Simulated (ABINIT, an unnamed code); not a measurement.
# BaLiF3 (Pm-3m): Bethe-Salpeter spectra with ABINIT, part 2 of 3

Wanted: excitons and ε₂ of BaLiF3 (Pm-3m), with cost.

ABINIT 10.8.3.22 (patched build) and the unnamed code; LDA and many-body steps on it, plane waves. Known limits of the many-body steps: not at the basis limit; no spin-orbit coupling; coarse k mesh; bindings not settled in the k mesh.

So far. Step 5 (Excitons): The lowest state lies at 8.410 eV, 1.742 eV under the direct gap. Step 6 (Triplet (no exchange term)): The lowest triplet lies at 8.401 eV; without spin-orbit coupling triplets are dark, so no spectrum is read.

## 7. Beyond Tamm-Dancoff

Level of this step: Bethe-Salpeter equation on LDA with a scissors shift, plane waves, norm-conserving pseudopotentials (ABINIT).

The input, run.abi:

```
acell 3*1.0 Angstrom
rprim 
  3.988581640000 0.000000000000 0.000000000000
  0.000000000000 3.988581640000 0.000000000000
  0.000000000000 0.000000000000 3.988581640000
ntypat 3
znucl 56 3 9
natom 5
typat 1 2 3 3 3
xred 
  0.000000000000 0.000000000000 0.000000000000
  0.500000000000 0.500000000000 0.500000000000
  0.000000000000 0.500000000000 0.500000000000
  0.500000000000 0.500000000000 0.000000000000
  0.500000000000 0.000000000000 0.500000000000
pp_dirpath "pseudos"
pseudos "Ba.upf, Li.upf, F.upf"
ecut 36
ngkpt 2 2 2
nshiftk 1
shiftk 0 0 0
kptopt 1
chksymbreak 0
istwfk *1
occopt 1
irdwfk 1
optdriver 99
bs_calctype 1
mbpt_sciss 3.602 eV
bs_loband 9
nband 20
bs_exchange_term 1
bs_coulomb_term 11
bs_coupling 1
bs_algorithm 1
bs_freq_mesh 0 14 0.1 eV
zcut 0.15 eV
ecuteps 3.6
ecutwfn 18
inclvkb 2
irdscr 1
indata_prefix "in"
outdata_prefix "out"
tmpdata_prefix "tmp"
```

Run with:

```
> abinit run.abi > log
```

Numbers of over 12 decimals in the logs are rounded to 6 here.

Output:

```text
.Version 10.8.3.22 of ABINIT. v10.8.2 released Aug 2026.

 Symmetries : space group Pm -3 m (#221); Bravais cP (primitive cubic)
[... echo of the input left out ...]
== DATASET  1 ==================================================================
-   mpi_nproc: 1, omp_nthreads: -1 (-1 if OMP is not activated)

--- !DatasetInfo
iteration_state: {dtset: 1, }
dimensions: {natom: 5, nkpt: 4, mband: 20, nsppol: 1, nspinor: 1, nspden: 1, mpw: 1596, }
cutoff_energies: {ecut:  18.0, pawecutdg:  -1.0, }
electrons: {nelect:   3.40000000E+01, charge:   0.00000000E+00, occopt:   1.00000000E+00, tsmear:   1.00000000E-02, }

 Exciton: Calculation of dielectric properties by solving the Bethe-Salpeter equation
 in frequency domain and reciprocal space on a transitions basis set.
 Based on a program developed by L. Reining, V. Olevano, F. Sottile,
 S. Albrecht, and G. Onida. Incorporated in ABINIT by M. Giantomassi.

.Using double precision arithmetic ; gwpc =  8

[... cell and pseudopotentials left out ...]
--------------------------------------------------------------------------------

 ==== K-mesh for the wavefunctions ====
 Number of points in the irreducible wedge :     4
[... list of points left out ...]
 Together with 48 symmetry operations and time-reversal symmetry
 yields     8 points in the full Brillouin Zone.

 ==== Q-mesh for the screening function ====
 Number of points in the irreducible wedge :     4
[... list of points left out ...]
 Together with 48 symmetry operations and time-reversal symmetry
 yields     8 points in the full Brillouin Zone.

 vcoul_init : cutoff-mode = AUXILIARY_FUNCTION
 q-points for optical limit:   1
     1)      0.000010    0.000020    0.000030
 setmesh: FFT mesh size selected  =    24x   24x   24
[...]
q = (  0.000000  0.000000  1.199603) [r.l.u.]
 q = (  1.199603  0.000000  0.000000) [r.l.u.]
 q = (  0.000000  1.199603  0.000000) [r.l.u.]
 q = (  0.000000  0.000000  1.199603) [r.l.u.]
 Number of electrons calculated from density =   33.9429; Expected =   34.0000
 average of density, n =  0.079268
 r_s =    1.4441
 omega_plasma =   27.1584 [eV]

. Writing resonant excitonic Hamiltonian on file out_BSR; file size=   0.00 [Gb].
. Writing coupling excitonic Hamiltonian on file out_BSC; file size=   0.00 [Gb].
. Direct diagonalization of the full excitonic Hamiltonian, Matrix size= 432
. Using LAPACK sequential version to solve FHv = ev with H positive definite.
 First excitonic eigenvalue:    8.42 [eV].
 Last  excitonic eigenvalue:   15.06 [eV].

 GW  direct gap      10.15  0.00 [eV]
 EXC direct gap       8.42  0.00 [eV]
 EXC binding energy   1.73  0.00 [eV]

 Excitonic eigenvalues up to the GW energy gap [eV]
217 (  8.42  0.00)
218 (  8.42  0.00)
219 (  8.42  0.00)
[...]
245 ( 10.12  0.00)
246 ( 10.13  0.00)

 Macroscopic dielectric function:
 omega [eV] <KS_RPA_nlf>  <GW_RPA_nlf>  <BSE>
   0.0000   1.7805   0.0000   1.5529   0.0000   1.6804  -0.0000
   0.1000   1.7806   0.0003   1.5530   0.0001   1.6804   0.0002
   0.2000   1.7809   0.0006   1.5531   0.0002   1.6806   0.0004
[...]
0.8000   1.7872   0.0025   1.5553   0.0009   1.6848   0.0017
   0.9000   1.7890   0.0029   1.5559   0.0010   1.6860   0.0019

 Writing KS-RPA macroscopic dielectric function without local fields to file: out_RPA_NLF_MDF
 Writing GW-RPA macroscopic dielectric function without local fields to file: out_GW_NLF_MDF
 Writing EXC Macroscopic dielectric function to file: out_EXC_MDF

== END DATASET(S) ==============================================================
================================================================================

 -outvars: echo values of variables after computation  --------
           etotal      0.0000000000E+00
            nband          20
             nkpt           4
          spgroup         221
 [... the other variables as echoed above ...]

 Calculation completed.
```

This step gave:

* direct gap of the transition levels: 10.15 eV
* transitions in the window: 216
* lowest state: 8.42 eV
* binding of the lowest state below the direct gap: 1.732 eV
* Coulomb term of one mesh cell: 1.921 eV

The binding is 0.90 times the screened Coulomb term of one mesh cell (1.92 eV), so it is not shown settled.

The lowest state lies at 8.420 eV, 1.732 eV under the direct gap.

The ε₂ has structure finer than the step of the table below, so its rows give means over 0.5 eV, whole bins alone (the curve runs from 0 to 13.9 eV). Peaks (eV: height): BSE 9.20: 9.44, 9.60: 6.24, 10.70: 2.90, 13.00: 2.86; no electron-hole interaction 11.00: 3.08, 11.70: 5.29, 13.00: 6.02; Kohn-Sham, no shift 7.40: 3.07, 8.10: 5.29, 9.40: 6.02, 11.10: 3.32.

Mean over the three Cartesian directions of q; broadening 0.15 eV; transition window only. Limits: finite bands, cutoff and mesh; no spin-orbit coupling; coarse k mesh; exciton not shown settled in the k mesh. ε₂ against photon energy; means over each step:

```tsv
photon energy (eV)	BSE	no electron-hole interaction	Kohn-Sham, no shift
0.5	0.00104	5.4e-4	0.00158
1.0	0.00212	0.00110	0.00322
1.5	0.00328	0.00168	0.00502
2.0	0.00455	0.00230	0.00704
2.5	0.00600	0.00298	0.00945
3.0	0.00765	0.00372	0.0124
3.5	0.00964	0.00454	0.0162
4.0	0.0121	0.00550	0.0212
4.5	0.0153	0.00660	0.0283
5.0	0.0195	0.00791	0.0391
5.5	0.0252	0.00953	0.0570
6.0	0.0335	0.0115	0.0914
6.5	0.0463	0.0140	0.180
7.0	0.0677	0.0174	0.704
7.5	0.108	0.0219	2.30
8.0	0.204	0.0284	4.18
8.5	0.557	0.0381	1.83
9.0	4.25	0.0539	2.97
9.5	5.90	0.0834	4.23
10.0	2.36	0.154	1.01
10.5	1.70	0.469	0.526
11.0	1.39	2.14	1.99
11.5	0.986	3.77	0.630
12.0	0.507	2.37	0.220
12.5	0.516	2.46	0.124
13.0	1.81	4.59	0.0513
13.5	0.329	1.38	0.0341
```

## 8. RPA with local fields (no direct term)

Edit run.abi of step 7 so:

```diff
@@ -30,8 +30,8 @@
 bs_loband 9
-nband 20
+nband 23
 bs_exchange_term 1
-bs_coulomb_term 11
-bs_coupling 1
-bs_algorithm 1
-bs_freq_mesh 0 14 0.1 eV
+bs_coulomb_term 0
+bs_coupling 0
+bs_algorithm 2
+bs_freq_mesh 0 16 0.1 eV
 zcut 0.15 eV
@@ -41,2 +41,4 @@
 irdscr 1
+bs_haydock_niter 300
+bs_haydock_tol -0.02 0
 indata_prefix "in"
```

Run with:

```
> abinit run.abi > log
```

Output:

```text
.Version 10.8.3.22 of ABINIT. v10.8.2 released Aug 2026.

 Symmetries : space group Pm -3 m (#221); Bravais cP (primitive cubic)
[... echo of the input left out ...]
== DATASET  1 ==================================================================
-   mpi_nproc: 1, omp_nthreads: -1 (-1 if OMP is not activated)

--- !DatasetInfo
iteration_state: {dtset: 1, }
dimensions: {natom: 5, nkpt: 4, mband: 23, nsppol: 1, nspinor: 1, nspden: 1, mpw: 1596, }
cutoff_energies: {ecut:  18.0, pawecutdg:  -1.0, }
[...]
0.1000   2.0304   0.0004   1.7463   0.0001   1.7377   0.0001
   0.2000   2.0307   0.0007   1.7464   0.0003   1.7378   0.0003
[...]
0.8000   2.0381   0.0030   1.7490   0.0011   1.7404   0.0010
   0.9000   2.0402   0.0033   1.7498   0.0012   1.7411   0.0012

== END DATASET(S) ==============================================================
================================================================================

 -outvars: echo values of variables after computation  --------
           etotal      0.0000000000E+00
            nband          23
             nkpt           4
          spgroup         221
 [... the other variables as echoed above ...]

 Calculation completed.
```

This step gave:

```yaml
direct_gap_of_the_transition_levels: 10.15 eV
transitions_in_the_window: 432
```

## 9. Dielectric constant by perturbation theory

This step: unnamed code; DFT, LDA, linear response to an electric field, plane waves, PAW.

ε∞ sets how strongly the crystal screens. Perturbation theory gives it with local fields and without a sum over empty bands.

The input, input.yaml:

```yaml
crystal:
  lattice:
    - [3.98858164, 0.0, 0.0]
    - [0.0, 3.98858164, 0.0]
    - [0.0, 0.0, 3.98858164]
  atoms:
    - { symbol: Ba, position: [0.0, 0.0, 0.0] }
    - { symbol: Li, position: [0.5, 0.5, 0.5] }
    - { symbol: F, position: [0.0, 0.5, 0.5] }
    - { symbol: F, position: [0.5, 0.5, 0.0] }
    - { symbol: F, position: [0.5, 0.0, 0.5] }
kpoints:
  mp_grid: { grid: [6, 6, 6] }
hamiltonian:
  xc: lda
scf:
  occupations: { method: fixed }
dielectric: {}
```

Run with:

```
> dft run input.yaml --threads 1 --pin off --max-ram 1382MiB --backend cpu --events-out ev --progress --plain --runs-dir out
```

Output:

```text
Engine: dft, aarch64-unknown-linux-gnu
Pseudopotentials: kind: paw
Pseudopotential: Ba, paw, valence charge 10, recommended cutoff 420 eV (normal), Ba.paw
Pseudopotential: Li, paw, valence charge 3, recommended cutoff 420 eV (normal), Li.paw
Pseudopotential: F, paw, valence charge 7, recommended cutoff 420 eV (normal), F.paw
Functional definition: SPW92
  exchange = slater_x
  correlation = pw_c
[...]
1.05051    0.00000   -0.00000
        -0.00000    1.05051    0.00000
[...]
site 2:
[...]
site 3:
[...]
0.00000    0.00000   -1.03877
    site 4:
        -1.37936   -0.00000   -0.00000
        -0.00000   -1.03877    0.00000
         0.00000    0.00000   -1.37936
  Z* charge neutrality: 2.395e-5 e pre-enforcement
  k-mesh period / interband length: 23.9 Å / 0.95 Å = 25.17 at k = (0.0000, 0.0000, 0.0000), direct gap 6.569 eV — 14 or more, which is no proof of convergence
[key lines of the parts left out:]
SCF converged after 8 iterations
Free energy (F): -8372.083078 eV
Fermi energy:    4.496536 eV
```

Run time: 15 s. Hardware: 1 thread; peak memory 0.45 GiB.

The field response gives a mean ε∞ of 2.66, which the model screening below takes as its input.

## 10. Model screening

This step: ABINIT 10.8.3.22 (patched build); Bethe-Salpeter equation on LDA with a scissors shift, plane waves, norm-conserving pseudopotentials.

Edit run.abi of step 8 so:

```diff
@@ -32,3 +32,3 @@
 bs_exchange_term 1
-bs_coulomb_term 0
+bs_coulomb_term 21
 bs_coupling 0
@@ -40,3 +40,4 @@
 inclvkb 2
-irdscr 1
+mdf_epsinf 2.66
+irdden 1
 bs_haydock_niter 300
```

Run with:

```
> abinit run.abi > log
```

Output:

```text
.Version 10.8.3.22 of ABINIT. v10.8.2 released Aug 2026.

 Symmetries : space group Pm -3 m (#221); Bravais cP (primitive cubic)
[... echo of the input left out ...]
== DATASET  1 ==================================================================
-   mpi_nproc: 1, omp_nthreads: -1 (-1 if OMP is not activated)

--- !DatasetInfo
iteration_state: {dtset: 1, }
dimensions: {natom: 5, nkpt: 4, mband: 23, nsppol: 1, nspinor: 1, nspden: 1, mpw: 1596, }
cutoff_energies: {ecut:  18.0, pawecutdg:  -1.0, }
[...]
0.1000   2.0304   0.0004   1.7463   0.0001   1.9202   0.0003
   0.2000   2.0307   0.0007   1.7464   0.0003   1.9204   0.0005
[...]
0.8000   2.0381   0.0030   1.7490   0.0011   1.9255   0.0020
   0.9000   2.0402   0.0033   1.7498   0.0012   1.9269   0.0023

== END DATASET(S) ==============================================================
================================================================================

 -outvars: echo values of variables after computation  --------
           etotal      0.0000000000E+00
            nband          23
             nkpt           4
          spgroup         221
 [... the other variables as echoed above ...]

 Calculation completed.
```

This step gave:

```yaml
direct_gap_of_the_transition_levels: 10.15 eV
transitions_in_the_window: 432
coulomb_term_of_one_mesh_cell: 1.928 eV
```

## 11. Empty states on the mesh, 4×4×4 mesh, 34 bands

This step: DFT, LDA, plane waves, norm-conserving pseudopotentials.

Edit run.abi of step 10 so:

```diff
@@ -18,28 +18,15 @@
 ecut 36
-ngkpt 2 2 2
+ngkpt 4 4 4
 nshiftk 1
-shiftk 0 0 0
-kptopt 1
+shiftk 0.11 0.21 0.31
+kptopt 3
 chksymbreak 0
+iscf -2
+irdden 1
 istwfk *1
-occopt 1
-irdwfk 1
-optdriver 99
-bs_calctype 1
-mbpt_sciss 3.602 eV
-bs_loband 9
-nband 23
-bs_exchange_term 1
-bs_coulomb_term 21
-bs_coupling 0
-bs_algorithm 2
-bs_freq_mesh 0 16 0.1 eV
-zcut 0.15 eV
-ecuteps 3.6
-ecutwfn 18
-inclvkb 2
-mdf_epsinf 2.66
-irdden 1
-bs_haydock_niter 300
-bs_haydock_tol -0.02 0
+nband 34
+nbdbuf 4
+tolwfr 1e-09
+nstep 60
+prtvol 0
 indata_prefix "in"
```

Run with:

```
> abinit run.abi > log
```

Output:

```text
.Version 10.8.3.22 of ABINIT. v10.8.2 released Aug 2026.

 Symmetries : space group Pm -3 m (#221); Bravais cP (primitive cubic)
[... echo of the input left out ...]
== DATASET  1 ==================================================================
-   mpi_nproc: 1, omp_nthreads: -1 (-1 if OMP is not activated)

--- !DatasetInfo
iteration_state: {dtset: 1, }
dimensions: {natom: 5, nkpt: 64, mband: 34, nsppol: 1, nspinor: 1, nspden: 1, mpw: 4440, }
cutoff_energies: {ecut:  36.0, pawecutdg:  -1.0, }
[...]
0.06551    0.31164    0.31279    0.36343    0.43013    0.43105    0.43169    0.65844
   0.66538    0.66903    0.68848    0.79487    0.82203    0.82755    0.83043    0.84135
   0.85074    0.90276
 prteigrs : prtvol=0 or 1, do not print more k-points.

== END DATASET(S) ==============================================================
================================================================================

 -outvars: echo values of variables after computation  --------
            nband          34
             nkpt          64
          spgroup         221
 [... the other variables as echoed above ...]

 Calculation completed.
```

This step gave:

| Quantity | Value |
| --- | --- |
| gap | 6.698 eV |
| k of the valence top | 0.0275, 0.0525, 0.0775 |
| k of the conduction bottom | 0.0275, 0.0525, 0.0775 |
| least direct gap | 6.698 eV |
| k points computed | 64 |
| lowest point of the top converged band, above the valence top | 16.67 eV |

On this mesh the gap is 6.698 eV.

## 12. Denser, shifted k mesh (4×4×4)

This step: Bethe-Salpeter equation on LDA with a scissors shift, plane waves, norm-conserving pseudopotentials.

Edit run.abi of step 11 so:

```diff
@@ -23,10 +23,23 @@
 chksymbreak 0
-iscf -2
+istwfk *1
+occopt 1
+irdwfk 1
+optdriver 99
+bs_calctype 1
+mbpt_sciss 3.602 eV
+bs_loband 9
+nband 23
+bs_exchange_term 1
+bs_coulomb_term 21
+bs_coupling 0
+bs_algorithm 2
+bs_freq_mesh 0 16 0.1 eV
+zcut 0.15 eV
+ecuteps 3
+ecutwfn 18
+inclvkb 2
+mdf_epsinf 2.66
 irdden 1
-istwfk *1
-nband 34
-nbdbuf 4
-tolwfr 1e-09
-nstep 60
-prtvol 0
+bs_haydock_niter 300
+bs_haydock_tol -0.02 0
 indata_prefix "in"
```

Run with:

```
> abinit run.abi > log
```

Output:

```text
.Version 10.8.3.22 of ABINIT. v10.8.2 released Aug 2026.

 Symmetries : space group Pm -3 m (#221); Bravais cP (primitive cubic)
[... echo of the input left out ...]
== DATASET  1 ==================================================================
-   mpi_nproc: 1, omp_nthreads: -1 (-1 if OMP is not activated)

--- !DatasetInfo
iteration_state: {dtset: 1, }
dimensions: {natom: 5, nkpt: 64, mband: 23, nsppol: 1, nspinor: 1, nspden: 1, mpw: 1575, }
cutoff_energies: {ecut:  18.0, pawecutdg:  -1.0, }
[...]
0.1000   1.9010   0.0003   1.6626   0.0001   1.8094   0.0002
   0.2000   1.9012   0.0006   1.6628   0.0002   1.8096   0.0004
[...]
0.8000   1.9068   0.0022   1.6649   0.0009   1.8136   0.0016
   0.9000   1.9084   0.0025   1.6655   0.0010   1.8147   0.0018

== END DATASET(S) ==============================================================
================================================================================

 -outvars: echo values of variables after computation  --------
           etotal      0.0000000000E+00
            nband          23
             nkpt          64
          spgroup         221
 [... the other variables as echoed above ...]

 Calculation completed.
```

This step gave:

| Property | Result |
| --- | --- |
| direct gap of the transition levels | 10.30 eV |
| transitions in the window | 3456 |
| Coulomb term of one mesh cell | 0.9641 eV |

The ε₂ has structure finer than the step of the table below, so its rows give means over 0.5 eV, whole bins alone (the curve runs from 0 to 15.9 eV). Peaks (eV: height): BSE 10.00: 8.44, 10.40: 7.61; no electron-hole interaction 13.10: 4.67; Kohn-Sham, no shift 9.50: 4.67.

Mean over the three Cartesian directions of q; broadening 0.15 eV; transition window only. Limits: finite bands, cutoff and mesh; no spin-orbit coupling; coarse k mesh; exciton not shown settled in the k mesh. ε₂ against photon energy; means over each step:

```tsv
photon energy (eV)	BSE	no electron-hole interaction	Kohn-Sham, no shift
0.5	0.00100	5.2e-4	0.00140
1.0	0.00201	0.00110	0.00281
1.5	0.00312	0.00166	0.00436
2.0	0.00428	0.00225	0.00605
2.5	0.00557	0.00290	0.00799
3.0	0.00702	0.00358	0.0102
3.5	0.00874	0.00434	0.0129
4.0	0.0108	0.00521	0.0164
4.5	0.0132	0.00620	0.0208
5.0	0.0163	0.00728	0.0268
5.5	0.0203	0.00861	0.0354
6.0	0.0256	0.0102	0.0489
6.5	0.0330	0.0121	0.0731
7.0	0.0438	0.0145	0.136
7.5	0.0607	0.0176	0.422
8.0	0.0899	0.0216	1.02
8.5	0.148	0.0271	1.90
9.0	0.301	0.0349	3.30
9.5	1.07	0.0470	4.46
10.0	6.15	0.0679	3.65
10.5	5.33	0.117	3.00
11.0	2.49	0.348	3.02
11.5	1.89	0.831	2.21
12.0	1.74	1.73	1.66
12.5	2.10	2.96	1.10
13.0	2.31	4.40	0.809
13.5	1.41	3.85	0.414
14.0	0.940	3.10	0.250
14.5	0.572	3.04	0.190
15.0	0.416	2.37	0.176
15.5	0.325	1.77	0.172
```

## 13. Empty states on the mesh, 4×4×4 mesh, 34 bands

This step: DFT, LDA, plane waves, norm-conserving pseudopotentials.

Edit run.abi of step 12 so:

```diff
@@ -23,23 +23,10 @@
 chksymbreak 0
+iscf -2
+irdden 1
 istwfk *1
-occopt 1
-irdwfk 1
-optdriver 99
-bs_calctype 1
-mbpt_sciss 3.602 eV
-bs_loband 9
-nband 23
-bs_exchange_term 1
-bs_coulomb_term 21
-bs_coupling 0
-bs_algorithm 2
-bs_freq_mesh 0 16 0.1 eV
-zcut 0.15 eV
-ecuteps 3
-ecutwfn 18
-inclvkb 2
-mdf_epsinf 2.66
-irdden 1
-bs_haydock_niter 300
-bs_haydock_tol -0.02 0
+nband 34
+nbdbuf 4
+tolwfr 1e-09
+nstep 60
+prtvol 0
 indata_prefix "in"
```

Run with:

```
> abinit run.abi > log
```

Output:

```text
.Version 10.8.3.22 of ABINIT. v10.8.2 released Aug 2026.

 Symmetries : space group Pm -3 m (#221); Bravais cP (primitive cubic)
[... echo of the input left out ...]
== DATASET  1 ==================================================================
-   mpi_nproc: 1, omp_nthreads: -1 (-1 if OMP is not activated)

--- !DatasetInfo
iteration_state: {dtset: 1, }
dimensions: {natom: 5, nkpt: 64, mband: 34, nsppol: 1, nspinor: 1, nspden: 1, mpw: 4440, }
cutoff_energies: {ecut:  36.0, pawecutdg:  -1.0, }
[...]
0.06551    0.31164    0.31279    0.36343    0.43013    0.43105    0.43169    0.65844
   0.66538    0.66903    0.68848    0.79487    0.82203    0.82755    0.83043    0.84135
   0.85074    0.90276
 prteigrs : prtvol=0 or 1, do not print more k-points.

== END DATASET(S) ==============================================================
================================================================================

 -outvars: echo values of variables after computation  --------
            nband          34
             nkpt          64
          spgroup         221
 [... the other variables as echoed above ...]

 Calculation completed.
```

Numbers from this step:

- gap: 6.698 eV
- k of the valence top: 0.0275, 0.0525, 0.0775
- k of the conduction bottom: 0.0275, 0.0525, 0.0775
- least direct gap: 6.698 eV
- k points computed: 64
- lowest point of the top converged band, above the valence top: 16.67 eV

On this mesh the gap is 6.698 eV.

(Continued in part 3 of 3.)

[Paths, hosts, dates, memory and timing lines, banners, echoed tables and standing remarks are left out of the program output.]

[Logs are printed without paths, hosts, clocks, repeated set-up lines and the standing remarks that a program may print on its own settings, such as how far it seeks lower states.]

[Runs of the session that timed out or met a known fault of the program may be left out.]

[Hosts, paths, dates, database ids (printed as entryN), source tags and the programs' standing remarks are cut or masked in the printed files.]

[G0W0 gaps are taken among the corrected bands and points alone; a level outside them can change the order at an edge.]

[Where the unnamed code stands beside ABINIT at settings called matched, ABINIT's density can come from a denser mesh and the files from another edition; pairs whose starting gaps differed by over 0.03 eV were left out, so agreement reads better than it is.]
